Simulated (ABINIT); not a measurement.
# A GW chain in ABINIT: MgF2 (Sellaite), part 2 of 3

Aim: the G0W0 gap of MgF2 (Sellaite) on PBE, step by step.

ABINIT 10.8.3; PBE and many-body steps on it, plane waves. Known limits of the many-body steps: not at the basis limit; coarse k mesh.

So far. Step 2 (Ground state): The gap is direct, at Γ.

## (3) Bands along the symmetry lines

Level of this step: DFT, PBE, plane waves, norm-conserving pseudopotentials (ABINIT).

Levels along a band path, at the cheap level, show where the edges lie and whether the meshes to come will hold them.

Contents of run.abi:

```
acell 3*1.0 Angstrom
rprim 
  4.625000000000 0.000000000000 0.000000000000
  0.000000000000 4.625000000000 0.000000000000
  0.000000000000 0.000000000000 3.052000000000
ntypat 2
znucl 12 9
natom 6
typat 1 1 2 2 2 2
xred 
  0.000000000000 0.000000000000 0.000000000000
  0.500000000000 0.500000000000 0.500000000000
  0.303000000000 0.303000000000 0.000000000000
  0.197000000000 0.803000000000 0.500000000000
  0.697000000000 0.697000000000 0.000000000000
  0.803000000000 0.197000000000 0.500000000000
pp_dirpath "pseudos"
pseudos "Mg.upf, F.upf"
ecut 38
iscf -2
irdden 1
kptopt 0
nkpt 75
kpt 
  0.00000000 0.00000000 0.00000000
  0.00000000 0.06250000 0.00000000
  0.00000000 0.12500000 0.00000000
  0.00000000 0.18750000 0.00000000
  0.00000000 0.25000000 0.00000000
  0.00000000 0.31250000 0.00000000
  0.00000000 0.37500000 0.00000000
  0.00000000 0.43750000 0.00000000
  0.00000000 0.50000000 0.00000000
  0.06250000 0.50000000 0.00000000
  0.12500000 0.50000000 0.00000000
  0.18750000 0.50000000 0.00000000
  0.25000000 0.50000000 0.00000000
  0.31250000 0.50000000 0.00000000
  0.37500000 0.50000000 0.00000000
  0.43750000 0.50000000 0.00000000
  0.50000000 0.50000000 0.00000000
  0.43750000 0.43750000 0.00000000
  0.37500000 0.37500000 0.00000000
  0.31250000 0.31250000 0.00000000
  0.25000000 0.25000000 0.00000000
  0.18750000 0.18750000 0.00000000
  0.12500000 0.12500000 0.00000000
  0.06250000 0.06250000 0.00000000
  0.00000000 0.00000000 0.00000000
  0.00000000 0.00000000 0.06250000
  0.00000000 0.00000000 0.12500000
  0.00000000 0.00000000 0.18750000
  0.00000000 0.00000000 0.25000000
  0.00000000 0.00000000 0.31250000
  0.00000000 0.00000000 0.37500000
  0.00000000 0.00000000 0.43750000
  0.00000000 0.00000000 0.50000000
  0.00000000 0.06250000 0.50000000
  0.00000000 0.12500000 0.50000000
  0.00000000 0.18750000 0.50000000
  0.00000000 0.25000000 0.50000000
  0.00000000 0.31250000 0.50000000
  0.00000000 0.37500000 0.50000000
  0.00000000 0.43750000 0.50000000
  0.00000000 0.50000000 0.50000000
  0.06250000 0.50000000 0.50000000
  0.12500000 0.50000000 0.50000000
  0.18750000 0.50000000 0.50000000
  0.25000000 0.50000000 0.50000000
  0.31250000 0.50000000 0.50000000
  0.37500000 0.50000000 0.50000000
  0.43750000 0.50000000 0.50000000
  0.50000000 0.50000000 0.50000000
  0.43750000 0.43750000 0.50000000
  0.37500000 0.37500000 0.50000000
  0.31250000 0.31250000 0.50000000
  0.25000000 0.25000000 0.50000000
  0.18750000 0.18750000 0.50000000
  0.12500000 0.12500000 0.50000000
  0.06250000 0.06250000 0.50000000
  0.00000000 0.00000000 0.50000000
  0.00000000 0.50000000 0.00000000
  0.00000000 0.50000000 0.06250000
  0.00000000 0.50000000 0.12500000
  0.00000000 0.50000000 0.18750000
  0.00000000 0.50000000 0.25000000
  0.00000000 0.50000000 0.31250000
  0.00000000 0.50000000 0.37500000
  0.00000000 0.50000000 0.43750000
  0.00000000 0.50000000 0.50000000
  0.50000000 0.50000000 0.00000000
  0.50000000 0.50000000 0.06250000
  0.50000000 0.50000000 0.12500000
  0.50000000 0.50000000 0.18750000
  0.50000000 0.50000000 0.25000000
  0.50000000 0.50000000 0.31250000
  0.50000000 0.50000000 0.37500000
  0.50000000 0.50000000 0.43750000
  0.50000000 0.50000000 0.50000000
istwfk *1
nband 31
nbdbuf 2
tolwfr 1e-08
nstep 40
prtwf 0
prtvol 0
indata_prefix "in"
outdata_prefix "out"
tmpdata_prefix "tmp"
```

Command:

```
$ OMP_NUM_THREADS=1 mpirun -n 4 abinit run.abi > log
```

Numbers of over 12 decimals in the logs are rounded to 6 here.

Output:

```text
.Version 10.8.3 of ABINIT. v10.8.2 released Aug 2026.

 Symmetries : space group P4_2/m n m (#136); Bravais tP (primitive tetrag.)
[... echo of the input left out ...]
== DATASET  1 ==================================================================
-   mpi_nproc: 4, omp_nthreads: 1 (-1 if OMP is not activated)

--- !DatasetInfo
iteration_state: {dtset: 1, }
dimensions: {natom: 6, nkpt: 75, mband: 31, nsppol: 1, nspinor: 1, nspden: 1, mpw: 4968, }
cutoff_energies: {ecut:  38.0, pawecutdg:  -1.0, }
electrons: {nelect:   4.80000000E+01, charge:   0.00000000E+00, occopt:   1.00000000E+00, tsmear:   1.00000000E-02, }

 Real(R)+Recip(G) space primitive vectors, cartesian coordinates (Bohr,Bohr^-1):
 R(1)=  8.7399833  0.0000000  0.0000000  G(1)=  0.1144167  0.0000000  0.0000000
 R(2)=  0.0000000  8.7399833  0.0000000  G(2)=  0.0000000  0.1144167  0.0000000
 R(3)=  0.0000000  0.0000000  5.7674441  G(3)=  0.0000000  0.0000000  0.1733870
 Unit cell volume ucvol=  4.4055954E+02 bohr^3
 Angles (23,13,12)=  9.00000000E+01  9.00000000E+01  9.00000000E+01 degrees

 getcut: wavevector=  0.0000  0.0000  0.0000  ngfft=  50  50  36
         ecut(hartree)=     38.000   => boxcut(ratio)=   2.06159

--- Pseudopotential description ------------------------------------------------
- Mg Generated using ONCVPSP code by D. R. Hamann
- 12.00000  10.00000  171031                  znucl, zion, pspdat
12 -101130 1 -1 1510                          pspcod,pspxc,lmax,lloc,mmax
     nproj     2     2     0
  pspatm : epsatm=    9.22893308
         --- l  ekb(1:nproj) -->
             0    2.250005   -0.808630
             1   -6.469357   -2.503313
 pspatm: atomic psp has been read  and splines computed

- F Generated using ONCVPSP code by D. R. Hamann
-  9.00000   7.00000  171031                  znucl, zion, pspdat
12 -101130 2 -1 832                           pspcod,pspxc,lmax,lloc,mmax
     nproj     2     2     1
  pspatm : epsatm=    4.87625608
         --- l  ekb(1:nproj) -->
             0    6.519403    1.070094
[...]
2   -2.441503
 pspatm: atomic psp has been read  and splines computed

--------------------------------------------------------------------------------

================================================================================
 prteigrs : about to open file out_EIG
 Non-SCF case, kpt    1 (  0.00000  0.00000  0.00000), residuals and eigenvalues=
  7.90E-09  3.22E-09  2.21E-09  5.28E-09  1.87E-09  3.58E-09  8.69E-09  7.06E-10
  3.42E-09  1.44E-09  5.64E-09  3.27E-09  2.13E-09  4.60E-09  3.68E-09  6.32E-09
  4.52E-09  3.06E-09  1.50E-09  4.99E-09  1.77E-09  1.99E-09  3.33E-09  2.00E-09
  1.68E-09  4.85E-09  8.32E-09  4.51E-09  4.80E-09  1.89E-06  2.80E-09
 -2.6028E+00 -2.6028E+00 -1.3826E+00 -1.3826E+00 -1.3815E+00 -1.3815E+00
 -1.3814E+00 -1.3813E+00 -7.5687E-01 -7.2649E-01 -7.2649E-01 -7.2411E-01
[...]
-4.9024E-02 -4.9024E-02 -1.9680E-02 -1.9680E-02 -1.5197E-02 -1.5197E-02
  4.9354E-01  4.9354E-01  4.9420E-01  4.9420E-01  5.4090E-01  5.4143E-01
  5.5699E-01

--- !ResultsGS
iteration_state: {dtset: 1, }
comment   : Summary of ground state results
lattice_vectors:
- [  8.7399833,   0.0000000,   0.0000000, ]
- [  0.0000000,   8.7399833,   0.0000000, ]
- [  0.0000000,   0.0000000,   5.7674441, ]
lattice_lengths: [   8.73998,    8.73998,    5.76744, ]
lattice_angles: [ 90.000,  90.000,  90.000, ] # degrees, (23, 13, 12)
lattice_volume:   4.4055954E+02
convergence: {deltae:  0.000E+00, res2:  0.000E+00, residm:  9.997E-09, diffor:  0.000E+00, }
etotal    :  -2.17847797E+02
entropy   :   0.00000000E+00
fermie    :   2.49386953E-03
cartesian_stress_tensor: null
pressure_GPa: null
xred      :
- [  0.0000E+00,   0.0000E+00,   0.0000E+00, Mg]
- [  5.0000E-01,   5.0000E-01,   5.0000E-01, Mg]
- [  3.0300E-01,   3.0300E-01,   0.0000E+00,  F]
- [  1.9700E-01,   8.0300E-01,   5.0000E-01,  F]
- [  6.9700E-01,   6.9700E-01,   0.0000E+00,  F]
- [  8.0300E-01,   1.9700E-01,   5.0000E-01,  F]
cartesian_forces: null
force_length_stats: {min: null, max: null, mean: null, }

 Integrated electronic density in atomic spheres:
 ------------------------------------------------
 Atom  Sphere_radius  Integrated_density
[...]
================================================================================

 ----iterations are completed or convergence reached----

 Mean square residual over all n,k,spin=   45.050E-10; max=  99.966E-10
 reduced coordinates (array xred) for    6 atoms
[...]
0.697000000000      0.697000000000      0.000000000000
       0.803000000000      0.197000000000      0.500000000000

 cartesian coordinates (angstrom) at end:
    1      0.000000     0.000000     0.000000
    2      2.312500     2.312500     1.526000
    3      1.401375     1.401375     0.000000
    4      0.911125     3.713875     1.526000
    5      3.223625     3.223625     0.000000
    6      3.713875     0.911125     1.526000
 length scales=  1.889726125908  1.889726125908  1.889726125908 bohr
              =  1.000000000000  1.000000000000  1.000000000000 angstroms
 prteigrs : about to open file out_EIG
 Eigenvalues (hartree) for nkpt=  75  k points:
 kpt#   1, nband= 31, wtk=  1.00000, kpt=  0.0000  0.0000  0.0000 (reduced coord)
[...]
kpt#   2, nband= 31, wtk=  1.00000, kpt=  0.0000  0.0625  0.0000 (reduced coord)
[...]
kpt#   3, nband= 31, wtk=  1.00000, kpt=  0.0000  0.1250  0.0000 (reduced coord)
[...]
kpt#  74, nband= 31, wtk=  1.00000, kpt=  0.5000  0.5000  0.4375 (reduced coord)
[...]
0.48828    0.48828    0.48938    0.48938    0.54825    0.54889    0.56146
 kpt#  75, nband= 31, wtk=  1.00000, kpt=  0.5000  0.5000  0.5000 (reduced coord)
[...]
-0.73211   -0.73211   -0.72582   -0.72582   -0.13499   -0.13499   -0.10798   -0.10798
  -0.05138   -0.05138   -0.04902   -0.04902   -0.01968   -0.01968   -0.01520   -0.01520
   0.49354    0.49354    0.49420    0.49420    0.54090    0.54143    0.55699

== END DATASET(S) ==============================================================
================================================================================

 -outvars: echo values of variables after computation  --------
            nband          31
             nkpt          75
          spgroup         136
 [... the other variables as echoed above ...]

 Calculation completed.
```

Wall time 56 s (4 MPI ranks of Arm Neoverse V1, shared host); peak memory 0.43 GiB; 3.7 min of CPU time.

Numbers from this step:

- gap: 7.152 eV
- k of the valence top: 0, 0, 0
- k of the conduction bottom: 0, 0, 0
- least direct gap: 7.152 eV

The gap is 7.152 eV, as in the run before at this level.

Electronic bands along the path, in eV, zero at the top of the highest filled band:

```tsv
point	band 21	band 22	band 23	band 24	band 25	band 26	band 27	band 28
Γ	-0.74	-0.33	-0.33	0.00	7.15	12.31	12.31	13.82
halfway	-0.82	-0.81	-0.37	-0.14	7.89	11.31	12.70	13.96
X	-0.98	-0.98	-0.38	-0.38	9.55	9.55	13.56	13.56
halfway	-1.07	-1.07	-0.51	-0.51	10.04	10.04	12.75	12.75
M	-0.95	-0.95	-0.77	-0.77	11.25	11.25	11.34	11.34
halfway	-1.06	-0.89	-0.49	-0.27	8.53	11.69	11.76	13.78
Γ	-0.74	-0.33	-0.33	0.00	7.15	12.31	12.31	13.82
halfway	-1.61	-0.52	-0.52	-0.30	8.78	13.54	13.54	14.10
Z	-1.14	-1.14	-0.85	-0.85	11.88	11.88	15.02	15.02
halfway	-0.94	-0.94	-0.76	-0.76	12.17	12.17	14.51	14.51
R	-0.73	-0.73	-0.66	-0.66	12.79	12.79	13.49	13.49
halfway	-0.71	-0.71	-0.57	-0.57	12.95	12.95	13.52	13.52
A	-0.60	-0.60	-0.48	-0.48	13.36	13.36	13.38	13.38
halfway	-0.87	-0.76	-0.70	-0.69	12.36	12.45	14.29	14.54
Z	-1.14	-1.14	-0.85	-0.85	11.88	11.88	15.02	15.02
jump to X	-0.98	-0.98	-0.38	-0.38	9.55	9.55	13.56	13.56
halfway	-0.92	-0.92	-0.47	-0.47	10.71	10.71	14.62	14.62
R	-0.73	-0.73	-0.66	-0.66	12.79	12.79	13.49	13.49
jump to M	-0.95	-0.95	-0.77	-0.77	11.25	11.25	11.34	11.34
halfway	-0.69	-0.69	-0.63	-0.63	12.15	12.15	12.21	12.21
A	-0.60	-0.60	-0.48	-0.48	13.36	13.36	13.38	13.38
```

## (4) Empty states on the mesh, 4×4×4 mesh, 111 bands

The sums over transitions need many empty states on a uniform mesh; this step solves for them.

Contents of run.abi:

```
acell 3*1.0 Angstrom
rprim 
  4.625000000000 0.000000000000 0.000000000000
  0.000000000000 4.625000000000 0.000000000000
  0.000000000000 0.000000000000 3.052000000000
ntypat 2
znucl 12 9
natom 6
typat 1 1 2 2 2 2
xred 
  0.000000000000 0.000000000000 0.000000000000
  0.500000000000 0.500000000000 0.500000000000
  0.303000000000 0.303000000000 0.000000000000
  0.197000000000 0.803000000000 0.500000000000
  0.697000000000 0.697000000000 0.000000000000
  0.803000000000 0.197000000000 0.500000000000
pp_dirpath "pseudos"
pseudos "Mg.upf, F.upf"
ecut 38
ngkpt 4 4 4
nshiftk 1
shiftk 0 0 0
kptopt 1
chksymbreak 0
iscf -2
irdden 1
istwfk *1
nband 111
nbdbuf 10
tolwfr 1e-09
nstep 60
prtvol 0
indata_prefix "in"
outdata_prefix "out"
tmpdata_prefix "tmp"
```

Output:

```text
.Version 10.8.3 of ABINIT. v10.8.2 released Aug 2026.

 Symmetries : space group P4_2/m n m (#136); Bravais tP (primitive tetrag.)
[... echo of the input left out ...]
== DATASET  1 ==================================================================
-   mpi_nproc: 4, omp_nthreads: 1 (-1 if OMP is not activated)

--- !DatasetInfo
iteration_state: {dtset: 1, }
dimensions: {natom: 6, nkpt: 18, mband: 111, nsppol: 1, nspinor: 1, nspden: 1, mpw: 4960, }
cutoff_energies: {ecut:  38.0, pawecutdg:  -1.0, }
electrons: {nelect:   4.80000000E+01, charge:   0.00000000E+00, occopt:   1.00000000E+00, tsmear:   1.00000000E-02, }

 Real(R)+Recip(G) space primitive vectors, cartesian coordinates (Bohr,Bohr^-1):
 R(1)=  8.7399833  0.0000000  0.0000000  G(1)=  0.1144167  0.0000000  0.0000000
 R(2)=  0.0000000  8.7399833  0.0000000  G(2)=  0.0000000  0.1144167  0.0000000
 R(3)=  0.0000000  0.0000000  5.7674441  G(3)=  0.0000000  0.0000000  0.1733870
 Unit cell volume ucvol=  4.4055954E+02 bohr^3
 Angles (23,13,12)=  9.00000000E+01  9.00000000E+01  9.00000000E+01 degrees

 getcut: wavevector=  0.0000  0.0000  0.0000  ngfft=  50  50  36
         ecut(hartree)=     38.000   => boxcut(ratio)=   2.06159

--- Pseudopotential description ------------------------------------------------
- Mg Generated using ONCVPSP code by D. R. Hamann
- 12.00000  10.00000  171031                  znucl, zion, pspdat
12 -101130 1 -1 1510                          pspcod,pspxc,lmax,lloc,mmax
     nproj     2     2     0
  pspatm : epsatm=    9.22893308
         --- l  ekb(1:nproj) -->
             0    2.250005   -0.808630
             1   -6.469357   -2.503313
 pspatm: atomic psp has been read  and splines computed

- F Generated using ONCVPSP code by D. R. Hamann
-  9.00000   7.00000  171031                  znucl, zion, pspdat
12 -101130 2 -1 832                           pspcod,pspxc,lmax,lloc,mmax
     nproj     2     2     1
  pspatm : epsatm=    4.87625608
         --- l  ekb(1:nproj) -->
             0    6.519403    1.070094
[...]
2   -2.441503
 pspatm: atomic psp has been read  and splines computed

--------------------------------------------------------------------------------

================================================================================
 prteigrs : about to open file out_EIG
 Non-SCF case, kpt    1 (  0.00000  0.00000  0.00000), residuals and eigenvalues=
  2.18E-10  2.41E-10  6.49E-10  7.60E-10  3.85E-10  5.39E-10  3.76E-10  5.16E-10
  5.88E-10  3.62E-10  8.14E-10  7.66E-10  8.75E-10  5.14E-10  3.98E-10  7.85E-10
  4.55E-10  5.03E-10  3.20E-10  4.83E-10  3.90E-10  3.32E-10  7.39E-10  5.80E-10
[...]
4.00E-07  3.92E-06  1.58E-06  6.39E-06  9.78E-06  1.15E-04  2.03E-04
 -2.6028E+00 -2.6028E+00 -1.3826E+00 -1.3826E+00 -1.3815E+00 -1.3815E+00
 -1.3814E+00 -1.3813E+00 -7.5687E-01 -7.2649E-01 -7.2649E-01 -7.2411E-01
 -1.4666E-01 -8.8517E-02 -7.4028E-02 -7.4028E-02 -6.7254E-02 -6.6182E-02
[...]
2.3365E+00  2.3649E+00  2.3649E+00  2.3805E+00  2.3805E+00  2.4090E+00
  2.4238E+00  2.4770E+00  2.4820E+00  2.5013E+00  2.5114E+00  2.5114E+00
[...]
prteigrs : prtvol=0 or 1, do not print more k-points.

--- !ResultsGS
iteration_state: {dtset: 1, }
comment   : Summary of ground state results
lattice_vectors:
- [  8.7399833,   0.0000000,   0.0000000, ]
- [  0.0000000,   8.7399833,   0.0000000, ]
- [  0.0000000,   0.0000000,   5.7674441, ]
lattice_lengths: [   8.73998,    8.73998,    5.76744, ]
lattice_angles: [ 90.000,  90.000,  90.000, ] # degrees, (23, 13, 12)
lattice_volume:   4.4055954E+02
convergence: {deltae:  0.000E+00, res2:  0.000E+00, residm:  9.972E-10, diffor:  0.000E+00, }
etotal    :  -2.17847797E+02
entropy   :   0.00000000E+00
fermie    :   2.49386953E-03
cartesian_stress_tensor: null
pressure_GPa: null
xred      :
- [  0.0000E+00,   0.0000E+00,   0.0000E+00, Mg]
- [  5.0000E-01,   5.0000E-01,   5.0000E-01, Mg]
- [  3.0300E-01,   3.0300E-01,   0.0000E+00,  F]
- [  1.9700E-01,   8.0300E-01,   5.0000E-01,  F]
- [  6.9700E-01,   6.9700E-01,   0.0000E+00,  F]
- [  8.0300E-01,   1.9700E-01,   5.0000E-01,  F]
cartesian_forces: null
force_length_stats: {min: null, max: null, mean: null, }

 Integrated electronic density in atomic spheres:
 ------------------------------------------------
 Atom  Sphere_radius  Integrated_density
[...]
================================================================================

 ----iterations are completed or convergence reached----

 Mean square residual over all n,k,spin=   38.907E-11; max=  99.725E-11
 reduced coordinates (array xred) for    6 atoms
[...]
0.697000000000      0.697000000000      0.000000000000
       0.803000000000      0.197000000000      0.500000000000

 cartesian coordinates (angstrom) at end:
    1      0.000000     0.000000     0.000000
    2      2.312500     2.312500     1.526000
    3      1.401375     1.401375     0.000000
    4      0.911125     3.713875     1.526000
    5      3.223625     3.223625     0.000000
    6      3.713875     0.911125     1.526000
 length scales=  1.889726125908  1.889726125908  1.889726125908 bohr
              =  1.000000000000  1.000000000000  1.000000000000 angstroms
 prteigrs : about to open file out_EIG
 Eigenvalues (hartree) for nkpt=  18  k points:
 kpt#   1, nband=111, wtk=  0.01563, kpt=  0.0000  0.0000  0.0000 (reduced coord)
[...]
2.10235    2.16837    2.20476    2.20476    2.25211    2.25936    2.25936    2.31655
   2.33655    2.36487    2.36487    2.38049    2.38049    2.40900    2.42382    2.47704
   2.48201    2.50130    2.51144    2.51144    2.51512    2.55999    2.58061
 prteigrs : prtvol=0 or 1, do not print more k-points.

== END DATASET(S) ==============================================================
================================================================================

 -outvars: echo values of variables after computation  --------
            nband         111
             nkpt          18
          spgroup         136
 [... the other variables as echoed above ...]

 Calculation completed.
```

Elapsed: 73 s, on 4 MPI ranks; peak memory 0.43 GiB.

This step gave:

```yaml
gap: 7.152 eV
k_of_the_valence_top: 0, 0, 0
k_of_the_conduction_bottom: 0, 0, 0
least_direct_gap: 7.152 eV
k_points_computed: 18
lowest_point_of_the_top_converged_band_above_the_valence_top: 61.4074 eV
```

On this mesh the gap is 7.152 eV.

(Continued in part 3 of 3.)

[Paths, hosts, dates, memory and timing lines, banners, echoed tables and standing remarks are left out of the program output.]

[Logs are printed without paths, hosts, clocks, repeated set-up lines and the standing remarks that a program may print on its own settings, such as how far it seeks lower states.]

[Runs of the session that timed out or met a known fault of the program may be left out.]

[Hosts, paths, dates, database ids (printed as entryN), source tags and the programs' standing remarks are cut or masked in the printed files.]

[G0W0 gaps are taken among the corrected bands and points alone; a level outside them can change the order at an edge.]

[Where the unnamed code stands beside ABINIT at settings called matched, ABINIT's density can come from a denser mesh and the files from another edition; pairs whose starting gaps differed by over 0.03 eV were left out, so agreement reads better than it is.]
